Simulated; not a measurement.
# NiS2 (model structure): what the settings do to the optical spectrum

Aim: to see which settings the spectrum of NiS2 (model structure) depends on, and what each costs. The structure is a model built here, which may or may not match a known phase.

Program: an electronic-structure code. Level of theory: DFT, PBE+U, plane-wave PAW, default files, scalar-relativistic, independent-particle optical response without local fields. Results are calculated unless marked as measured.

Most raw output is cut from this account.

## Step 1: Starting point

The cell holds 3 atoms: 1 Ni and 2 S. Its edges and angles: a = 3.573 Å, b = 3.573 Å, c = 28.647 Å, α = 90.0°, β = 90.0°, γ = 60.0°. All O replaced by S in a single layer of NiO2. Vacuum lies along c. The height across the vacuum is the one that the program set for its solve, not the one typed.

## Step 2: Relaxation

The structure was built or cut out here, so it is relaxed before any spectrum is computed.

This step: DFT, PBE+U, plane-wave PAW, default files, scalar-relativistic, relaxation.

input.yaml

```yaml
crystal:
  lattice:
    - [3.57323786, 0.0, 0.0]
    - [1.78661893, 3.09451476, 0.0]
    - [0.0, 0.0, 17.90212731]
  atoms:
    - { symbol: Ni, position: [0.33333333, 0.33333333, 0.5], spin: 1.0 }
    - { symbol: S, position: [0.0, 0.0, 0.5676938] }
    - { symbol: S, position: [0.66666667, 0.66666667, 0.4323062] }
  periodic: [true, true, false]
magnetization:
  spin_polarized: true
kpoints:
  mp_grid: { grid: [9, 9, 1] }
scf:
  occupations: { method: fermi_dirac, width: 0.05 }
hamiltonian:
  xc: pbe
  pseudopotentials: { kind: paw }
  hubbard: [{ species: Ni, l: d, u_eff: 6.2 }]
output:
  forces: true
  stress: true
relax:
  f_tol: 0.02
  max_steps: 50
  cell: {}
```

The run is started by

```
dft run input.yaml --threads 4 --pin off --max-ram 8192MiB --backend cpu --events-out ev --progress --plain --runs-dir out
```

Run time: 42 s. Hardware: 4 threads of Intel Xeon Platinum 8488C (Sapphire Rapids), shared host; peak memory 0.84 GiB.

With the open boundary the program solves in a cell lengthened to 28.6 Å along the normal; volumes below are of that cell.

Step by step:

```
step  energy less that of the first step (eV)  largest force component (eV/Å)  volume (Å³)
   1                                   0.0000                          0.6779       316.77
   2                                  -0.1090                          0.3715       307.71
   3                                  -0.2221                          0.3715       278.29
   4                                  -0.2330                          0.1024       278.35
   5                                  -0.2341                          0.0040       276.98
   6                                  -0.2341                          0.0054       277.67
  7*                                  -0.2330                          0.0057       277.67
  7*                                  -0.2330                          0.0057       277.67
```

Relaxation steps marked * repeat the geometry before them on a plane-wave basis chosen anew for their cell, so energy and pressure can jump there.

The run keeps the 12 symmetry operations that it works with, so distortions that break them were not tested.

```csv
cell as run,before,after,change
a (Å),3.573,3.345,-6.4 %
b (Å),3.573,3.345,-6.4 %
```

The atoms that moved most (Å, along periodic axes as changes of fractional coordinates times the final cell, across vacuum about the mean position):

| atom | dx | dy | dz | length |
| --- | --- | --- | --- | --- |
| S2 | 0.000 | 0.000 | -0.034 | 0.034 |
| S3 | 0.000 | 0.000 | 0.034 | 0.034 |

The relaxed structure:

```xyz
3
Lattice="3.3455 0.0000 0.0000 1.6727 2.8973 0.0000 0.0000 0.0000 28.6475" Properties=species:S:1:pos:R:3
Ni    1.6727    0.9658    8.9511
S     0.0000    0.0000   10.1289
S     3.3455    1.9315    7.7732
```

The relaxation ends with a largest force component of 0.0057 eV/Å. No moment survives the cycle: this start ends non-magnetic.

## Step 3: Spectrum

The spectrum is a sum over vertical transitions between filled and empty bands at the fixed density, so many empty bands are needed.

This step: DFT, PBE+U, plane-wave PAW, default files, scalar-relativistic, independent-particle optical response without local fields.

input.yaml, the sections that differ from step 2:

```yaml
crystal:
  lattice:
    - [3.3454592692, 0.0, 0.0]
    - [1.6727296346, 2.8972527144, 0.0]
    - [0.0, 0.0, 17.36]
  atoms:
    - { symbol: Ni, position: [0.3333333333, 0.3333333333, 0.5] }
    - { symbol: S, position: [0.0, 0.0, 0.567850347] }
    - { symbol: S, position: [0.6666666667, 0.6666666667, 0.432149653] }
scf:
  occupations: { method: gaussian, width: 0.02 }
output:
  optics:
    e_range: [0, 15]
    de: 0.05
    sigma: 0.1
    nscf_kmesh: { grid: [18, 18, 1] }
    bands: { spectra_wanted_up_to: 15 }
# kpoints, hamiltonian: as in step 2
# magnetization: removed
# relax: removed
```

Elapsed: 15 s, on 4 threads; peak memory 1 GiB; 55 s of CPU time.

This step gave:

- static polarisability along x: 13.65 Å
- onset (0.5 % absorbance, or the direct gap if higher): 0.8667 eV
- strongest absorbance peak: 1.331 eV
- peak absorbance: 17.70 %
- least direct gap on the mesh: 0.8667 eV
- bands summed: 50
- spectra valid up to: 21.32 eV
- program's estimate of the k-sum error in Im epsilon: 0.12 %
- electrons in the f-sum: 14.38

The absorbance of the free sheet, E ∥ x or y has structure finer than the step of the table below, so its rows give means over 0.25 eV, whole bins alone (the curve runs from 0 to 15 eV). Peaks (eV: height): 1.350: 17.7, 2.750: 10.8, 5.200: 5.91, 7.650: 12.7, 8.350: 11.8, 12.000: 14.0.

The absorbance of the free sheet, E ∥ x or y by photon energy; means over each step:

| photon energy (eV) | absorbance of the free sheet, E ∥ x or y (%) |
| --- | --- |
| 0.25 | 0 |
| 0.50 | 0.00213 |
| 0.75 | 2.02 |
| 1.00 | 9.41 |
| 1.25 | 15.7 |
| 1.50 | 15.0 |
| 1.75 | 12.4 |
| 2.00 | 10.3 |
| 2.25 | 8.59 |
| 2.50 | 8.70 |
| 2.75 | 10.4 |
| 3.00 | 9.95 |
| 3.25 | 7.12 |
| 3.50 | 7.84 |
| 3.75 | 4.87 |
| 4.00 | 2.42 |
| 4.25 | 3.91 |
| 4.50 | 2.92 |
| 4.75 | 4.61 |
| 5.00 | 4.60 |
| 5.25 | 5.64 |
| 5.50 | 5.34 |
| 5.75 | 4.52 |
| 6.00 | 4.44 |
| 6.25 | 2.46 |
| 6.50 | 2.48 |
| 6.75 | 1.73 |
| 7.00 | 2.25 |
| 7.25 | 4.84 |
| 7.50 | 9.20 |
| 7.75 | 11.3 |
| 8.00 | 8.27 |
| 8.25 | 10.7 |
| 8.50 | 10.8 |
| 8.75 | 10.3 |
| 9.00 | 9.96 |
| 9.25 | 9.64 |
| 9.50 | 9.81 |
| 9.75 | 9.43 |
| 10.00 | 9.71 |
| 10.25 | 9.22 |
| 10.50 | 8.05 |
| 10.75 | 7.80 |
| 11.00 | 9.49 |
| 11.25 | 11.5 |
| 11.50 | 13.2 |
| 11.75 | 12.0 |
| 12.00 | 13.4 |
| 12.25 | 11.3 |
| 12.50 | 9.69 |
| 12.75 | 10.6 |
| 13.00 | 9.58 |
| 13.25 | 8.59 |
| 13.50 | 8.11 |
| 13.75 | 7.92 |
| 14.00 | 7.83 |
| 14.25 | 6.59 |
| 14.50 | 6.17 |
| 14.75 | 6.03 |

## Step 4: Functional PBEsol

The cell stays as it is, so only the potential changes with the functional.

This step: DFT, PBEsol+U, plane-wave PAW, default files, scalar-relativistic, independent-particle optical response without local fields.

Changes to input.yaml since step 3:

```diff
@@ -14,3 +14,3 @@
 hamiltonian:
-  xc: pbe
+  xc: pbesol
   pseudopotentials: { kind: paw }
```

Elapsed: 14 s, on 4 threads; peak memory 1 GiB; 53 s of CPU time.

Numbers from this step:

- static polarisability along x: 14.38 Å
- onset (0.5 % absorbance, or the direct gap if higher): 0.8393 eV
- strongest absorbance peak: 1.296 eV
- peak absorbance: 18.03 %
- least direct gap on the mesh: 0.8393 eV
- spectra valid up to: 21.29 eV
- electrons in the f-sum: 14.40

The absorbance of the free sheet has structure finer than the step of the table below, so its rows give means over 0.5 eV, whole bins alone (the curve runs from 0 to 15 eV). Peaks (eV: height): base run 1.35: 17.7, 2.75: 10.8, 5.20: 5.91, 7.65: 12.7, 8.35: 11.8, 12.00: 14.0; functional PBEsol 1.30: 18.0, 2.70: 10.8, 5.15: 6.25, 7.60: 12.8, 8.20: 11.9, 11.40: 14.5.

The runs together. Table of absorbance of the free sheet by photon energy; means over each step:

| photon energy (eV) | base run (%) | functional PBEsol (%) |
| --- | --- | --- |
| 0.5 | 0.0761 | 0.179 |
| 1.0 | 9.18 | 10.3 |
| 1.5 | 14.9 | 14.6 |
| 2.0 | 10.5 | 10.3 |
| 2.5 | 9.04 | 9.06 |
| 3.0 | 9.41 | 9.15 |
| 3.5 | 7.29 | 7.35 |
| 4.0 | 3.00 | 2.97 |
| 4.5 | 3.45 | 3.50 |
| 5.0 | 4.99 | 5.04 |
| 5.5 | 5.10 | 5.02 |
| 6.0 | 4.08 | 4.18 |
| 6.5 | 2.28 | 2.38 |
| 7.0 | 2.53 | 3.35 |
| 7.5 | 9.11 | 10.3 |
| 8.0 | 9.15 | 9.35 |
| 8.5 | 10.9 | 10.6 |
| 9.0 | 9.96 | 10.0 |
| 9.5 | 9.67 | 9.60 |
| 10.0 | 9.57 | 9.22 |
| 10.5 | 8.20 | 8.04 |
| 11.0 | 9.43 | 9.86 |
| 11.5 | 12.6 | 12.8 |
| 12.0 | 12.7 | 12.4 |
| 12.5 | 10.1 | 9.86 |
| 13.0 | 9.65 | 9.27 |
| 13.5 | 8.21 | 8.09 |
| 14.0 | 7.62 | 7.43 |
| 14.5 | 6.14 | 6.07 |

The static polarisability goes from 13.7 to 14.4 Å, the least direct gap goes from 0.867 to 0.839 eV, the onset goes from 0.867 to 0.839 eV and the strongest peak goes from 1.33 to 1.30 eV, at about the same cost.

## Step 5: Scissors of 0.8 eV

A scissors shift moves all empty bands up rigidly, as a cheap stand-in for the quasiparticle correction.

This step: DFT, PBE+U, plane-wave PAW, default files, scalar-relativistic, independent-particle optical response without local fields.

Changes to input.yaml since step 4:

```diff
@@ -14,3 +14,3 @@
 hamiltonian:
-  xc: pbesol
+  xc: pbe
   pseudopotentials: { kind: paw }
@@ -22,2 +22,3 @@
     sigma: 0.1
+    scissors: 0.8
     nscf_kmesh: { grid: [18, 18, 1] }
```

Wall time 14 s (4 threads); peak memory 1 GiB; 52 s of CPU time.

Numbers from this step:

```
static polarisability along x                         : 9.067 Å
onset (0.5 % absorbance, or the direct gap if higher) : 1.667 eV
strongest absorbance peak                             : 2.119 eV
peak absorbance                                       : 25.33 %
least direct gap on the mesh                          : 1.667 eV
bands summed                                          : 47
spectra valid up to                                   : 21.20 eV
program's estimate of the k-sum error in Im epsilon   : 0.11 %
electrons in the f-sum                                : 14.24
```

The absorbance of the free sheet has structure finer than the step of the table below, so its rows give means over 0.5 eV, whole bins alone (the curve runs from 0 to 15 eV). Peaks (eV: height): base run 1.35: 17.7, 2.75: 10.8, 5.20: 5.91, 7.65: 12.7, 8.35: 11.8, 12.00: 14.0; scissors of 0.8 eV 2.10: 25.3, 6.00: 6.75, 8.45: 13.8, 9.15: 12.7, 12.80: 14.8.

The runs together. Absorbance of the free sheet against photon energy; means over each step:

| photon energy (eV) | base run (%) | scissors of 0.8 eV (%) |
| --- | --- | --- |
| 0.5 | 0.0761 | 0 |
| 1.0 | 9.18 | 0 |
| 1.5 | 14.9 | 3.92 |
| 2.0 | 10.5 | 20.9 |
| 2.5 | 9.04 | 17.8 |
| 3.0 | 9.41 | 11.8 |
| 3.5 | 7.29 | 12.4 |
| 4.0 | 3.00 | 9.96 |
| 4.5 | 3.45 | 6.63 |
| 5.0 | 4.99 | 3.91 |
| 5.5 | 5.10 | 4.67 |
| 6.0 | 4.08 | 6.02 |
| 6.5 | 2.28 | 5.58 |
| 7.0 | 2.53 | 3.39 |
| 7.5 | 9.11 | 2.21 |
| 8.0 | 9.15 | 4.79 |
| 8.5 | 10.9 | 11.4 |
| 9.0 | 9.96 | 10.7 |
| 9.5 | 9.67 | 11.2 |
| 10.0 | 9.57 | 10.5 |
| 10.5 | 8.20 | 10.3 |
| 11.0 | 9.43 | 9.93 |
| 11.5 | 12.6 | 8.52 |
| 12.0 | 12.7 | 11.8 |
| 12.5 | 10.1 | 13.3 |
| 13.0 | 9.65 | 12.5 |
| 13.5 | 8.21 | 10.8 |
| 14.0 | 7.62 | 9.27 |
| 14.5 | 6.14 | 8.37 |

The static polarisability goes from 13.7 to 9.07 Å, the least direct gap goes from 0.867 to 1.67 eV, the onset goes from 0.867 to 1.67 eV and the strongest peak goes from 1.33 to 2.12 eV, at about the same cost.

## Step 6: A changed input

In this try the input is made faulty on purpose, to show what that does.

Changes to input.yaml since step 5:

```diff
@@ -13,2 +13,3 @@
   occupations: { method: gaussian, width: 0.02 }
+  max_iter: 60
 hamiltonian:
@@ -22,4 +23,4 @@
     sigma: 0.1
-    scissors: 0.8
     nscf_kmesh: { grid: [18, 18, 1] }
     bands: { spectra_wanted_up_to: 15 }
+    scheme: cold
```

Run time: 0.03 s. Hardware: 4 threads; peak memory 0.03 GiB.

The run ended with an error.

The fault put into the input: cold smearing asked as the line shape (output.optics.scheme = "cold").

The cure is to go back to the base run's input.

## Step 7: Functional r2SCAN

The geometry of step 3 again, with the functional and the cutoff changed.

One rung up from the GGA: a meta-GGA.

This step: DFT, r2SCAN+U, plane-wave PAW, default files, scalar-relativistic, independent-particle optical response without local fields.

Changes to input.yaml since step 6:

```diff
@@ -13,5 +13,4 @@
   occupations: { method: gaussian, width: 0.02 }
-  max_iter: 60
 hamiltonian:
-  xc: pbe
+  xc: r2scan
   pseudopotentials: { kind: paw }
@@ -25,2 +24 @@
     bands: { spectra_wanted_up_to: 15 }
-    scheme: cold
```

Total energies of two functionals don't compare. The cutoff isn't typed and follows the default for these files.

It took 29 s on 4 threads; peak memory 1.4 GiB; 1.8 min of CPU time.

This step gave:

* static polarisability along x: 11.22 Å
* onset (0.5 % absorbance, or the direct gap if higher): 1.002 eV
* strongest absorbance peak: 1.517 eV
* peak absorbance: 17.21 %
* least direct gap on the mesh: 1.002 eV
* bands summed: 49
* spectra valid up to: 21.76 eV
* program's estimate of the k-sum error in Im epsilon: 0.12 %
* electrons in the f-sum: 15.03

The absorbance of the free sheet has structure finer than the step of the table below, so its rows give means over 0.5 eV, whole bins alone (the curve runs from 0 to 15 eV). Peaks (eV: height): base run 1.35: 17.7, 2.75: 10.8, 5.20: 5.91, 7.65: 12.7, 8.35: 11.8, 12.00: 14.0; functional r2SCAN 1.50: 17.2, 2.90: 10.8, 5.80: 6.52, 8.20: 13.1, 8.95: 11.8, 12.55: 14.0.

The runs together. Absorbance of the free sheet against photon energy; means over each step:

```
photon energy (eV)  base run (%)  functional r2SCAN (%)
               0.5        0.0761                 3.0e-4
               1.0          9.18                   5.17
               1.5          14.9                   14.8
               2.0          10.5                   11.9
               2.5          9.04                   8.78
               3.0          9.41                   10.2
               3.5          7.29                   7.72
               4.0          3.00                   5.28
               4.5          3.45                   3.33
               5.0          4.99                   4.26
               5.5          5.10                   4.97
               6.0          4.08                   4.62
               6.5          2.28                   3.20
               7.0          2.53                   1.83
               7.5          9.11                   1.99
               8.0          9.15                   8.56
               8.5          10.9                   9.10
               9.0          9.96                   10.8
               9.5          9.67                   9.96
              10.0          9.57                   10.3
              10.5          8.20                   10.1
              11.0          9.43                   9.08
              11.5          12.6                   8.87
              12.0          12.7                   11.8
              12.5          10.1                   13.0
              13.0          9.65                   11.2
              13.5          8.21                   10.8
              14.0          7.62                   8.89
              14.5          6.14                   7.96
```

The static polarisability goes from 13.7 to 11.2 Å, the least direct gap goes from 0.867 to 1.00 eV, the onset goes from 0.867 to 1.00 eV and the strongest peak goes from 1.33 to 1.52 eV, at 2.0 times the base run's time.

## Step 8: Spin-orbit coupling

Spin-orbit coupling splits p, d and f bands, most on heavy atoms, and doubles the states to solve for.

This step: DFT, PBE+U, plane-wave PAW, default files, with spin-orbit coupling, independent-particle optical response without local fields.

Changes to input.yaml since step 7:

```diff
@@ -14,5 +14,8 @@
 hamiltonian:
-  xc: r2scan
-  pseudopotentials: { kind: paw }
+  xc: pbe
+  pseudopotentials: { kind: paw_fr }
   hubbard: [{ species: Ni, l: d, u_eff: 6.2 }]
+magnetization:
+  noncollinear: true
+  spin_orbit: true
 output:
```

Wall time 1.8 min (4 threads); peak memory 2.1 GiB.

Read-outs, printed or worked out from the files:

| Quantity | Value |
| --- | --- |
| static polarisability along x | 13.65 Å |
| onset (0.5 % absorbance, or the direct gap if higher) | 0.8647 eV |
| strongest absorbance peak | 1.332 eV |
| peak absorbance | 17.70 % |
| least direct gap on the mesh | 0.8647 eV |
| bands summed | 99 |
| spectra valid up to | 21.32 eV |
| electrons in the f-sum | 14.36 |

The absorbance of the free sheet has structure finer than the step of the table below, so its rows give means over 0.5 eV, whole bins alone (the curve runs from 0 to 15 eV). Peaks (eV: height): base run 1.35: 17.7, 2.75: 10.8, 5.20: 5.91, 7.65: 12.7, 8.35: 11.8, 12.00: 14.0; spin-orbit coupling 1.35: 17.7, 2.70: 10.7, 5.20: 5.86, 7.65: 12.6, 8.30: 11.7, 12.00: 13.9.

The runs together. Table of absorbance of the free sheet by photon energy; means over each step:

```csv
photon energy (eV),base run (%),spin-orbit coupling (%)
0.5,0.0761,0.0804
1.0,9.18,9.17
1.5,14.9,14.8
2.0,10.5,10.5
2.5,9.04,9.05
3.0,9.41,9.42
3.5,7.29,7.31
4.0,3.00,3.08
4.5,3.45,3.45
5.0,4.99,4.92
5.5,5.10,5.10
6.0,4.08,4.08
6.5,2.28,2.28
7.0,2.53,2.59
7.5,9.11,9.07
8.0,9.15,9.20
8.5,10.9,10.8
9.0,9.96,9.98
9.5,9.67,9.68
10.0,9.57,9.56
10.5,8.20,8.23
11.0,9.43,9.48
11.5,12.6,12.6
12.0,12.7,12.7
12.5,10.1,10.1
13.0,9.65,9.62
13.5,8.21,8.21
14.0,7.62,7.60
14.5,6.14,6.16
```

The static polarisability stays at 13.7 Å, the least direct gap goes from 0.867 to 0.865 eV, the onset goes from 0.867 to 0.865 eV and the strongest peak stays at 1.33 eV, at 7.2 times the base run's time.

## Step 9: The ladder

Missteps, static runs and runs along another axis are left out of this table.

Times are for 4 threads of Intel Xeon Platinum 8488C (Sapphire Rapids), shared host. Results by setting:

```csv
no.,run,static polarisability along x (Å),"onset (0.5 % absorbance, or the direct gap if higher) (eV)",strongest absorbance peak (eV),time,memory (GiB)
1,spectrum,13.65,0.8667,1.331,15 s,1.0
2,functional PBEsol,14.38,0.8393,1.296,14 s,1.0
3,scissors of 0.8 eV,9.067,1.667,2.119,14 s,1.0
4,functional r2SCAN,11.22,1.002,1.517,29 s,1.4
5,spin-orbit coupling,13.65,0.8647,1.332,1.8 min,2.1
```

## Step 10: Outcome

| Property | Result |
| --- | --- |
| static polarisability along x | 13.7 Å |
| onset (0.5 % absorbance, or the direct gap if higher) | 0.867 eV |
| strongest absorbance peak | 1.33 eV |
| peak absorbance | 17.7 % |

The static polarisability, missteps apart, moves most in “scissors of 0.8 eV” (-34 %), “functional r2SCAN” (-18 %) and “functional PBEsol” (+5 %). It changes by under 1 % in “spin-orbit coupling”. Lines 0.1 eV wide carry a tail of absorption under the direct gap, past the threshold already at 0.72 eV. Across the runs of step 9 the static polarisability along x runs from 9.07 Å (scissors of 0.8 eV) to 14.4 Å (functional PBEsol), while the wall time spans a factor of 7.6. Excitons and phonon-assisted transitions are missing, and so are local fields. In the base run ε includes the program's bounded estimate of what the bands above those summed add. The run has no spin polarisation. A start with parallel moments lost them; other magnetic orders weren't tried. In the base run the cell is 17.4 Å high, and the in-plane polarisability is (ε − 1) times that height over 4π; a run in another cell uses its own height.

[Logs are printed without paths, hosts, clocks, repeated set-up lines and the standing remarks that a program may print on its own settings, such as how far it seeks lower states.]

[Hosts, paths, dates, database ids (printed as entryN), source tags and the programs' standing remarks are cut or masked in the printed files.]
